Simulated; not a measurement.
# SF6 (Im-3m): the cell at rest

Task: relax SF6 (Im-3m) tightly.

Main program and level: unnamed code; DFT PBEsol, scalar-relativistic, plane waves, PAW.

Report form: the programs' logs are mostly left out.

### Step 1. The starting structure

It takes space group Im-3m (No. 229, cubic). Conventional cell: a = 5.747 Å, b = 5.747 Å, c = 5.747 Å, α = 90.00°, β = 90.00°, γ = 90.00°. S has 6 F at 1.58 Å nearest. F has 1 S at 1.58 Å nearest. Farther neighbours and most contacts between anions are not listed.

As a file:

```cif
data_structure
_symmetry_space_group_name_H-M 'P 1'
_symmetry_Int_Tables_number 1
_cell_length_a 4.9771
_cell_length_b 4.9771
_cell_length_c 4.9771
_cell_angle_alpha 109.471
_cell_angle_beta 109.471
_cell_angle_gamma 109.471
_cell_volume 94.91
loop_
_atom_site_label
_atom_site_type_symbol
_atom_site_fract_x
_atom_site_fract_y
_atom_site_fract_z
_atom_site_occupancy
S1 S 0.00000 0.00000 0.00000 1
F2 F 0.72563 0.72563 0.00000 1
F3 F 0.27437 0.27437 0.00000 1
F4 F 0.00000 0.27437 0.27437 1
F5 F 0.00000 0.72563 0.72563 1
F6 F 0.72563 0.00000 0.72563 1
F7 F 0.27437 0.00000 0.27437 1
```

### Step 2. Probe on a coarse mesh

A quick single point on a coarse mesh tells whether the cell has a gap and how far it is from rest, which sets the k mesh and smearing that follow.

input.yaml

```yaml
crystal:
  lattice:
    - [-2.8735047362, 2.8735047362, 2.8735047362]
    - [2.8735047362, -2.8735047362, 2.8735047362]
    - [2.8735047362, 2.8735047362, -2.8735047362]
  atoms:
    - { symbol: S, position: [0.0, 0.0, 0.0] }
    - { symbol: F, position: [0.72562721, 0.72562721, 0.0] }
    - { symbol: F, position: [0.27437279, 0.27437279, 0.0] }
    - { symbol: F, position: [0.0, 0.27437279, 0.27437279] }
    - { symbol: F, position: [0.0, 0.72562721, 0.72562721] }
    - { symbol: F, position: [0.72562721, 0.0, 0.72562721] }
    - { symbol: F, position: [0.27437279, 0.0, 0.27437279] }
kpoints:
  mp_grid: { grid: [4, 4, 4] }
hamiltonian:
  xc: pbesol
scf:
  occupations: { method: gaussian, width: 0.1 }
output:
  forces: true
  stress: true
  eigenvalues: true
```

On the command line:

```
$ dft run input.yaml --threads 4 --pin off --max-ram 7168MiB --backend cpu --events-out ev --progress --plain --runs-dir out
```

Wall time 1.2 s (4 threads of Intel Xeon Platinum 8488C (Sapphire Rapids), shared host); peak memory 0.4 GiB; 1.3 s of CPU time.

A gap read on the k-mesh alone can miss the band edges.

This step gave:

```
pressure           : 1.807 GPa
gap on the k-mesh  : 6.321 eV
volume per atom    : 13.56 Å³
direct gap on mesh : 6.321 eV
```

The coarse mesh shows a gap of 6.32 eV and a pressure of 1.8 GPa.

### Step 3. Relaxation, k-mesh 6×6×6

Harmonic phonons are second derivatives at a point where the forces vanish, and they are wanted at zero stress, so atoms and cell are relaxed first.

Edit input.yaml of step 2 so:

```diff
@@ -14,3 +14,3 @@
 kpoints:
-  mp_grid: { grid: [4, 4, 4] }
+  mp_grid: { grid: [6, 6, 6] }
 hamiltonian:
@@ -18,3 +18,3 @@
 scf:
-  occupations: { method: gaussian, width: 0.1 }
+  occupations: { method: gaussian, width: 0.02 }
 output:
@@ -23 +23,6 @@
   eigenvalues: true
+relax:
+  adjacent_minimum: "off"
+  f_tol: 0.005
+  max_steps: 80
+  cell: { stress_tol: 0.05 }
```

Wall time 13 s (4 threads); peak memory 0.51 GiB; 46 s of CPU time.

The steps of the relaxation:

| step | energy less that of the first step (eV) | largest force component (eV/Å) | pressure (GPa) | volume (Å³) |
| --- | --- | --- | --- | --- |
| 1 | 0.0000 | 0.0918 | 1.81 | 94.91 |
| 2 | 0.0052 | 0.1032 | 0.45 | 100.89 |
| 3 | 0.0033 | 0.0683 | 0.35 | 100.59 |
| 4 | 0.0032 | 0.0004 | 0.00 | 100.64 |
| 5* | -0.0366 | 0.0030 | 0.76 | 100.64 |
| 6 | -0.0309 | 0.0017 | 0.41 | 103.87 |
| 7 | -0.0080 | 0.0119 | 0.05 | 107.94 |
| 8 | -0.0087 | 0.0006 | 0.00 | 107.85 |
| 9* | -0.0602 | 0.0023 | 0.36 | 107.85 |
| 10 | -0.0479 | 0.0044 | 0.15 | 111.29 |
| 11 | -0.0281 | 0.0091 | 0.04 | 114.50 |
| 12 | -0.0277 | 0.0002 | 0.00 | 114.55 |
| 13* | -0.0707 | 0.0028 | 0.17 | 114.55 |
| 14 | -0.0568 | 0.0053 | 0.06 | 117.89 |
| 15 | -0.0507 | 0.0019 | 0.01 | 118.99 |
| 16* | -0.0744 | 0.0039 | 0.10 | 118.99 |
| 17 | -0.0680 | 0.0008 | 0.03 | 120.63 |
| 18 | -0.0621 | 0.0017 | 0.01 | 121.91 |
| 19* | -0.0753 | 0.0029 | 0.06 | 121.91 |
| 20 | -0.0702 | 0.0005 | 0.01 | 123.22 |
| 21 | -0.0678 | 0.0003 | 0.00 | 123.76 |
| 22* | -0.0763 | 0.0004 | 0.03 | 123.76 |

Relaxation steps marked * repeat the geometry before them on a plane-wave basis chosen anew for their cell, so energy and pressure can jump there.

The run keeps the 48 symmetry operations that it works with, so distortions that break them were not tested.

| conventional cell, symmetrised | before | after | change |
| --- | --- | --- | --- |
| a (Å) | 5.747 | 6.279 | +9.3 % |
| b (Å) | 5.747 | 6.279 | +9.3 % |
| c (Å) | 5.747 | 6.279 | +9.3 % |
| volume (Å³/atom) | 13.56 | 17.68 | +30.4 % |

The atoms that moved most (Å, as changes of fractional coordinates times the final cell):

| atom | dx | dy | dz | length |
| --- | --- | --- | --- | --- |
| F3 | 0.000 | 0.000 | -0.141 | 0.141 |
| F4 | -0.141 | 0.000 | 0.000 | 0.141 |
| F7 | 0.000 | -0.141 | 0.000 | 0.141 |
| F2 | 0.000 | 0.000 | 0.141 | 0.141 |
| F5 | 0.141 | 0.000 | 0.000 | 0.141 |
| F6 | 0.000 | 0.141 | 0.000 | 0.141 |

This step gave:

| Quantity | Value |
| --- | --- |
| pressure | 0.02987 GPa |
| gap on the k-mesh | 6.426 eV |
| volume per atom | 17.68 Å³ |
| direct gap on mesh | 6.426 eV |

In this step the volume went from 13.56 to 17.68 Å³/atom.

### Step 4. Relaxation, k-mesh 4×4×4

The relaxation is repeated from its end, on the mesh and smearing that suit the cell and gap now reached.

input.yaml

```yaml
crystal:
  lattice:
    - [-3.1393241327, 3.1393241327, 3.1393241327]
    - [3.1393241327, -3.1393241327, 3.1393241327]
    - [3.1393241327, 3.1393241327, -3.1393241327]
  atoms:
    - { symbol: S, position: [0.0, 0.0, 0.0] }
    - { symbol: F, position: [0.748046678, 0.748046678, 0.0] }
    - { symbol: F, position: [0.251953322, 0.251953322, 0.0] }
    - { symbol: F, position: [0.0, 0.251953322, 0.251953322] }
    - { symbol: F, position: [0.0, 0.748046678, 0.748046678] }
    - { symbol: F, position: [0.748046678, 0.0, 0.748046678] }
    - { symbol: F, position: [0.251953322, 0.0, 0.251953322] }
kpoints:
  mp_grid: { grid: [4, 4, 4] }
hamiltonian:
  xc: pbesol
scf:
  occupations: { method: gaussian, width: 0.02 }
output:
  forces: true
  stress: true
  eigenvalues: true
  write_density: true
  write_potential: true
  elf: true
  volumetric_format: npy
relax:
  adjacent_minimum: "off"
  f_tol: 0.005
  max_steps: 80
  cell: { stress_tol: 0.05 }
```

It took 2 s on 4 threads; peak memory 0.47 GiB.

Little changed from the start: no atom moved by 0.005 Å and no cell edge by 0.1 %.

This step gave:

```yaml
pressure: 0.02856 GPa
```

Electrostatic potential energy in the ac plane of the conventional cell at fractional y = 0.000, with atoms of S and F within 0.2 Å of it. With pseudopotentials it is smooth inside the atoms' cores, unlike the true potential.

Ten even steps from '0' (-46 eV) to '9' (6 eV), each cell a mean:
```
10410289999400320
14765799999866752
26899999999999973
03899999999999960
03899999999999960
37999999999999984
99999999999999999
99999999999999999
99999999999999999
99999999999999999
79999999999999998
15999999999999972
02899999999999950
04899999999999961
36888999999988874
02642599999733640
10300179999300211
```
Columns run along a (6.3 Å; values clipped at the 3rd and 97th percentile), rows up along c (6.3 Å), edges of the conventional cell, whose origin can differ from the input's. Atoms in or near the plane, at fractional coordinates: S at (0.00, 0.00), F at (0.00, 0.75), F at (0.00, 0.25), F at (0.25, 0.00), F at (0.75, 0.00).

Valence density in the ac plane of the conventional cell at fractional y = 0.000, with atoms of S and F within 0.2 Å of it. It is the smooth field of the valence electrons, not physical close to the nuclei.

Ten steps, logarithmic in the rise over the least value, from '0' (0 e/Å³) to '9' (12 e/Å³), each cell a mean:
```
34579741002698654
54456420001355445
75322100000122246
97310000000000258
97310000000000259
65200000000000136
22000000000000012
00000000000000000
00000000000000000
10000000000000001
43100000000000024
86300000000000147
97310000000000269
86311000000011257
64333310000233345
44467630002577544
34689841002699753
```
Columns run along a (6.3 Å), rows up along c (6.3 Å), edges of the conventional cell, whose origin can differ from the input's. Atoms in or near the plane, at fractional coordinates: S at (0.00, 0.00), F at (0.00, 0.75), F at (0.00, 0.25), F at (0.25, 0.00), F at (0.75, 0.00).

ELF in the ac plane of the conventional cell at fractional y = 0.000, with atoms of S and F within 0.2 Å of it. It is the smooth field of the valence electrons, not physical close to the nuclei.

Values, 9 rows by 16 columns, each cell a mean:
```
0.41 0.45 0.53 0.68 0.76 0.76 0.47 0.08 0.02 0.28 0.68 0.79 0.72 0.58 0.49 0.43
0.67 0.62 0.26 0.17 0.33 0.33 0.15 0.02 0.00 0.07 0.26 0.36 0.24 0.17 0.48 0.67
0.69 0.80 0.60 0.15 0.01 0.01 0.00 0.00 0.00 0.00 0.00 0.01 0.05 0.40 0.77 0.76
0.45 0.39 0.24 0.06 0.00 0.00 0.00 0.00 0.00 0.00 0.00 0.00 0.02 0.15 0.33 0.44
0.04 0.03 0.01 0.00 0.00 0.00 0.00 0.00 0.00 0.00 0.00 0.00 0.00 0.01 0.03 0.04
0.61 0.55 0.35 0.09 0.01 0.00 0.00 0.00 0.00 0.00 0.00 0.00 0.03 0.24 0.49 0.59
0.65 0.80 0.57 0.12 0.03 0.03 0.01 0.00 0.00 0.00 0.02 0.03 0.04 0.36 0.76 0.73
0.70 0.53 0.23 0.30 0.50 0.48 0.23 0.03 0.01 0.12 0.39 0.53 0.41 0.19 0.39 0.67
0.26 0.50 0.64 0.66 0.71 0.78 0.51 0.09 0.02 0.31 0.70 0.76 0.66 0.67 0.58 0.31
```
Columns run along a (6.3 Å), rows up along c (6.3 Å), edges of the conventional cell, whose origin can differ from the input's. Atoms in or near the plane, at fractional coordinates: S at (0.00, 0.00), F at (0.00, 0.75), F at (0.00, 0.25), F at (0.25, 0.00), F at (0.75, 0.00).

In this step the volume went from 17.68 to 17.68 Å³/atom.

### Step 5. Relaxing to small forces for the phonons

Phonons need a cell at rest on their own settings, so the relaxation is repeated with tight tolerances on forces and stress on the k mesh and occupations of the first response run.

Edit input.yaml of step 4 so:

```diff
@@ -18,3 +18,3 @@
 scf:
-  occupations: { method: gaussian, width: 0.02 }
+  occupations: { method: fixed }
 output:
@@ -23,10 +23,6 @@
   eigenvalues: true
-  write_density: true
-  write_potential: true
-  elf: true
-  volumetric_format: npy
 relax:
   adjacent_minimum: "off"
-  f_tol: 0.005
-  max_steps: 80
-  cell: { stress_tol: 0.05 }
+  f_tol: 0.001
+  max_steps: 60
+  cell: { stress_tol: 0.01 }
```

Run time: 5.6 s. Hardware: 4 threads; peak memory 0.47 GiB; 19 s of CPU time.

Step by step:

| step | energy less that of the first step (eV) | largest force component (eV/Å) | pressure (GPa) | volume (Å³) |
| --- | --- | --- | --- | --- |
| 1 | 0.0000 | 0.0003 | 0.03 | 123.76 |
| 2 | 0.0011 | 0.0003 | 0.01 | 124.06 |
| 3* | -0.0006 | 0.0005 | 0.03 | 124.06 |
| 4 | 0.0007 | 0.0003 | 0.01 | 124.39 |
| 5 | 0.0019 | 0.0002 | 0.00 | 124.68 |
| 6* | -0.0019 | 0.0007 | 0.02 | 124.68 |
| 7 | 0.0002 | 0.0004 | 0.01 | 125.24 |
| 8 | 0.0020 | 0.0003 | 0.00 | 125.70 |
| 9* | -0.0007 | 0.0005 | 0.01 | 125.70 |
| 10 | 0.0014 | 0.1040 | -0.41 | 126.04 |
| 11 | -0.0001 | 0.0001 | 0.01 | 125.87 |
| 12 | 0.0015 | 0.0001 | 0.00 | 126.27 |
| 13* | -0.0013 | 0.0003 | 0.01 | 126.27 |

Relaxation steps marked * repeat the geometry before them on a plane-wave basis chosen anew for their cell, so energy and pressure can jump there. Relaxation step 10 was tried and not accepted.

Forces are held to the 48 operations that the run works with; a distortion that breaks them can't arise in this run.

| conventional cell, symmetrised | before | after | change |
| --- | --- | --- | --- |
| a (Å) | 6.279 | 6.321 | +0.7 % |
| b (Å) | 6.279 | 6.321 | +0.7 % |
| c (Å) | 6.279 | 6.321 | +0.7 % |
| volume (Å³/atom) | 17.68 | 18.04 | +2.0 % |

The atoms that moved most (Å, as changes of fractional coordinates times the final cell):

| atom | dx | dy | dz | length |
| --- | --- | --- | --- | --- |
| F2 | 0.000 | 0.000 | 0.011 | 0.011 |
| F3 | 0.000 | 0.000 | -0.011 | 0.011 |
| F4 | -0.011 | 0.000 | 0.000 | 0.011 |
| F5 | 0.011 | 0.000 | 0.000 | 0.011 |
| F6 | 0.000 | 0.011 | 0.000 | 0.011 |
| F7 | 0.000 | -0.011 | 0.000 | 0.011 |

The relaxed structure:

```xyz
7
Lattice="-3.1605 3.1605 3.1605 3.1605 -3.1605 3.1605 3.1605 3.1605 -3.1605" Properties=species:S:1:pos:R:3 pbc="T T T"
S     0.0000    0.0000    0.0000
F     0.0000    0.0000    4.7389
F     0.0000    0.0000    1.5820
F     1.5820    0.0000    0.0000
F     4.7389    0.0000    0.0000
F     0.0000    4.7389    0.0000
F     0.0000    1.5820    0.0000
```

This step gave:

```
pressure           : 0.009474 GPa
gap on the k-mesh  : 6.440 eV
volume per atom    : 18.04 Å³
direct gap on mesh : 6.440 eV
```

The largest force component left is 0.35 meV/Å and the pressure is 0.009 GPa, within the tolerances set. The cell now holds 18.04 Å³/atom.

### Step 6. Summary of results

| Quantity | Value |
| --- | --- |
| space group after relaxation (within 0.01 Å) | Im-3m |
| lattice constant a | 6.321 Å |
| lattice constant b | 6.321 Å |
| lattice constant c | 6.321 Å |
| volume per atom | 18.0 Å³ |
| gap on the k-mesh | 6.44 eV |

In words: The largest force component left is 0.35 meV/Å and the pressure is 0.009 GPa, within the tolerances set. The cell now holds 18.04 Å³/atom. The relaxation keeps the symmetry of its start, so it says nothing on stability against lower symmetry. Molecules or layers are held here by dispersion, which a functional without a dispersion term lacks, so the volume and the soft modes are poorly fixed (LDA binds such crystals far too tightly, GGAs too loosely).

[Logs are printed without paths, hosts, clocks, repeated set-up lines and the standing remarks that a program may print on its own settings, such as how far it seeks lower states.]

[Hosts, paths, dates, database ids (printed as entryN), source tags and the programs' standing remarks are cut or masked in the printed files.]
